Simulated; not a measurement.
# Zn_i (4-fold void) in ZnP2O6 (C2/c): charge-transition levels and formation energies, part 2 of 2

Charge states of Zn_i (4-fold void) in ZnP2O6 (C2/c), set against the band edges. Model: a cell of 72 host atoms with 1 Zn put in.

Place-levels on PBEsol runs: charge-transition levels and formation energies with image-charge correction and potential alignment at the atomic sites.

So far. Step 3 (Placing the levels, PBEsol): Under PBEsol the gap is 4.82 eV, (+2/+1) 3.70, (+1/0) 3.69, (0/−1) 4.87 (outside the gap) (with band filling) eV; the steps are inverted, so the lowest state changes at (+2/0) 3.70 eV.

## (4) The same at the relaxations' own k-points

The relaxations' own energies give the levels at their sampling, for comparison.

levels.relax_mesh.yaml reads:

```yaml
host:
  run: host.relax.run
  levels_from: { run: edges.relax.run }
states: [qm1_M1.relax.run, q0.relax.run, qp1_M1.relax.run, qp2.relax.run]
chemical_potentials:
  Zn:
    energy: -3280.903852
    dataset: "<sha256 of the dataset>"
```

Launch:

```bash
$ dft place-levels levels.relax_mesh.yaml -- --threads 4 --pin off --max-ram 7536MiB
```

Numbers of over 12 decimals in the logs are rounded to 6 here.

What it wrote:

```text
(+2/+1) 3.676 eV above the valence edge, 1.147 eV under the conduction edge
(+1/0) 3.677 eV above the valence edge, 1.147 eV under the conduction edge
[...]
formation energy of charge +2: -3.895 eV with the Fermi level at the valence edge
formation energy of charge +1: -0.219 eV with the Fermi level at the valence edge
formation energy of charge 0: +3.458 eV with the Fermi level at the valence edge
formation energy of charge -1: +8.330 eV with the Fermi level at the valence edge
  edges by pbesol of host.levels_from (edges.relax.run), its mesh sampled to repeats of 29.96 Å (the valence edge +0.045 eV and the conduction edge -0.389 eV from those of the host's own run), gap 4.823 eV; the host is sampled to repeats of 10.20 Å
[... the lines on each state left out ...]
```

Wall time 0.26 s (4 threads of Intel Xeon Platinum 8259CL at 2.50GHz (Skylake/Cascade Lake), shared host).

Levels between neighbouring charges, in eV above the valence top:

|  | gap (eV) | (+2/+1) | (+1/0) | (0/−1) |
| --- | --- | --- | --- | --- |
| one point at (¼, ¼, ¼) | 4.82 | 3.68 | 3.68 | 4.87 |
| a 2×2×2 shifted mesh | 4.82 | 3.70 | 3.69 | 4.87 |

Going from one point at (¼, ¼, ¼) to a 2×2×2 shifted mesh moves the levels that carry no band-filling term by up to 0.02 eV and formation energies against the elements by up to 0.04 eV; band-filling terms, which differ between samplings, are in these energies.

## (5) Levels against the band edges, LDA

LDA on the same structure is run to see how far the result rests on the functional, though not on the errors that semilocal functionals share; the sampling changes too, to one point at (¼, ¼, ¼), so differences hold both changes.

qm1_M1.lda/input.yaml reads:

```yaml
crystal:
  checkpoint: "../qm1_M1.relax.run"
  host: checkpoint
total_charge: -1
basis:
  ecutwfc: 420
  xc_grid: 2
hamiltonian:
  xc: lda
kpoints:
  mp_grid: { grid: [1, 1, 1], shift: [0.25, 0.25, 0.25] }
magnetization:
  spin_polarized: true
  initial_magnetization: 1
  spin_locking: { lock_magnetization: hard }
scf:
  occupations: { method: fermi_dirac, width: 0.01 }
  max_iter: 100
output:
  forces: true
  eigenvalues: true
  charged_corrections:
    epsilon: [2.92, 3.0, 2.95]
    static_epsilon: [[6.07, 0.0, -0.33], [0.0, 7.97, 0.0], [-0.33, 0.0, 7.91]]
    defect_position: [0.968488, 0.281512, 0.218488]
  eigenstates: { localisation: true }
  populations: true
  efg: {}
checkpoint:
  write: "../qm1_M1.lda.run"
  compress: false
  write_wavefunctions: false
  write_every: 100000
```

It took 61 s on 4 threads; peak memory 2.8 GiB.

levels.lda.yaml reads:

```yaml
host:
  run: host.lda.run
  levels_from: { run: edges.lda.run }
states: [qm1_M1.lda.run, q0.lda.run, qp1_M1.lda.run, qp2.lda.run]
geometry_from:
  qm1_M1.lda.run: qm1_M1.relax.run
  q0.lda.run: q0.relax.run
  qp1_M1.lda.run: qp1_M1.relax.run
  qp2.lda.run: qp2.relax.run
  host.lda.run: host.relax.run
chemical_potentials:
  Zn:
    energy: -3246.255129
    dataset: "<sha256 of the dataset>"
```

Launch:

```bash
$ dft place-levels levels.lda.yaml -- --threads 4 --pin off --max-ram 7536MiB
```

What it wrote:

```text
[...]
formation energy of charge +2: -4.298 eV with the Fermi level at the valence edge
formation energy of charge +1: -0.525 eV with the Fermi level at the valence edge
formation energy of charge 0: +3.148 eV with the Fermi level at the valence edge
formation energy of charge -1: +8.082 eV with the Fermi level at the valence edge
  edges by lda of host.levels_from (edges.lda.run), its mesh sampled to repeats of 29.96 Å (the valence edge +0.047 eV and the conduction edge -0.385 eV from those of the host's own run), gap 4.791 eV; the host is sampled to repeats of 10.20 Å
[... the lines on each state left out ...]
```

Elapsed: 0.49 s, on 4 threads.

Under LDA the gap is 4.79 eV, (+2/+1) 3.77, (+1/0) 3.67, (0/−1) 4.93 (outside the gap) (with band filling) eV; the steps are inverted, so the lowest state changes at (+2/0) 3.72 eV.

## (6) Side by side

Levels between neighbouring charges, in eV above each run's own valence top:

|  | gap (eV) | (+2/+1) | (+1/0) | (0/−1) | CPU time a state at this stage (restarts are quicker than cold starts) |
| --- | --- | --- | --- | --- | --- |
| PBEsol, 2×2×2 shifted mesh | 4.82 | 3.70 | 3.69 | 4.87 | 8.6 min |
| LDA on PBEsol structures, (¼, ¼, ¼) | 4.79 | 3.77 | 3.67 | 4.93 | 2.6 min |

## (7) Outcome

| Quantity | Value |
| --- | --- |
| gap of the host | 4.82 eV (PBEsol) |
| level (plus 2/plus 1) | 3.70 eV above the valence top, not a change between lowest states |
| level (plus 1/0) | 3.69 eV above the valence top, not a change between lowest states |
| level (0/minus 1) | 4.87 eV above the valence top, past the conduction bottom (5.68 eV above the valence top without the band-filling term) |
| level (plus 2/0) | 3.70 eV above the valence top |
| lowest of the charges placed, just above the valence top (0.02 eV) | +2 |
| lowest of the charges placed, just below the conduction bottom (0.02 eV) | 0 |
| lowest formation energy at mid-gap of the charges run, elemental references | 0.93 eV |

**Reading.** Of the charges placed (−1, 0, +1 and +2), the lowest changes at 3.70 eV (+2/0) above the valence top, in a gap of 4.82 eV. (+2/0) passes over charge +1, which lies 0.00 eV above the two there; a lower structure or spin state of it, if missed, would change that. Charges above +2 were not placed, so these runs say nothing of levels that involve them. States placed: +2 at 0 μB; +1 at 1 μB; 0 at 0 μB; −1 at 1 μB. Other spin states or structures, where not listed, weren't placed. The program finds carriers beyond a band edge of the host and adds a band-filling term at charge −1 (-0.81 eV); steps to such a charge show no bound level, and a defect level inside a band would be read the same way. Going from one point at (¼, ¼, ¼) to a 2×2×2 shifted mesh moves the levels that carry no band-filling term by up to 0.02 eV and formation energies against the elements by up to 0.04 eV; band-filling terms, which differ between samplings, are in these energies. Limits: PBEsol makes the gap too small and tends to spread out bound carriers; where a gas molecule sets a chemical potential or the host's formation energy, its binding is uncorrected; force components of up to 0.11 eV/Å remain in a run at the final settings.

[Logs are printed without paths, hosts, clocks, repeated set-up lines and the standing remarks that a program may print on its own settings, such as how far it seeks lower states.]

[Hosts, paths, dates, database ids (printed as entryN), source tags and the programs' standing remarks are cut or masked in the printed files.]

[Where a table of states has a column of steps, it counts the stored structures, which are thinned; the runs took as many ionic steps or more.]

[A defect's name tells the site on which it was built; relaxed atoms can leave that site.]

[For some hosts the program warned that the k-mesh of the response run may be too coarse for force constants and the static dielectric constant; such warnings are not shown here.]
